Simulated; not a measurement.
Entries from a set of simulations; values are calculated unless marked as measured.

How GdCu2C2 (model structure) absorbs and reflects light. Symmetry: I4/mmm, No. 139, tetragonal system. Conventional cell: a = 3.619 Å, b = 3.619 Å, c = 8.739 Å, α = 90.00°, β = 90.00°, γ = 90.00°. Nearest to Gd lie 8 C at 2.67 Å and 8 Cu at 2.84 Å. Nearest to Cu lie 4 C at 2.31 Å and 4 Cu at 2.56 Å and 4 Gd at 2.84 Å. C has 1 C at 1.50 Å and 4 Cu at 2.31 Å and 4 Gd at 2.67 Å nearest. Farther neighbours are not listed. The calculation used DFT, PBE, plane-wave PAW, default files, scalar-relativistic, independent-particle optical response without local fields (and 2 further levels or steps), with response mesh 13×13×13, line width 0.15 eV, carrier damping 0.1 eV, cutoff 420 eV, Fermi-Dirac occupations, smearing width 0.1 eV, geometry relaxed, collinear spin, starting moments 7 0.6 0.6 0 0 μB in one of its runs. The gap on the path is 0 eV and the main peak of the optical conductivity above 1 eV, first axis is 9.84 eV. The Drude plasma energy, first axis is 4.85 eV. The centre of weight of the strongest loss peak in the window, first axis is 16.8 eV. It took 3 runs, 16 min in all on 2 threads of Arm Neoverse V1, shared host (the runs of this entry). At this level (PBE, independent particles) GdCu2C2 is a metal with a Drude plasma energy of 4.9 eV; it reflects 31 % at 550 nm for E ∥ x. The cell shrank by 13.7 % in volume. The structure was built from a prototype and need not be the compound's stable phase. The run is spin-polarised, with a total moment of 6.91 μB a cell (absolute 7.08). The program's warnings: optics on partly filled bands. The Fermi-Dirac width of 0.1 eV acts as an electron temperature of 1200 K in the carriers' term. In the base run ε includes the program's bounded estimate of what the bands above those summed add. Along x the bare Drude plasma energy is 4.9 eV; Re ε first rises through zero at 1.50 eV, far lower, because interband transitions screen the carriers. Im ε is 11 there, so the loss peak at that energy is weak. Open f shells are treated without a Hubbard term, which puts f bands too near the Fermi level. Spin-orbit coupling is left out although heavy atoms are present. The magnetic state comes from one start and need not be the lowest.

[Hosts, paths, dates, database ids (printed as entryN), source tags and the programs' standing remarks are cut or masked in the printed files.]
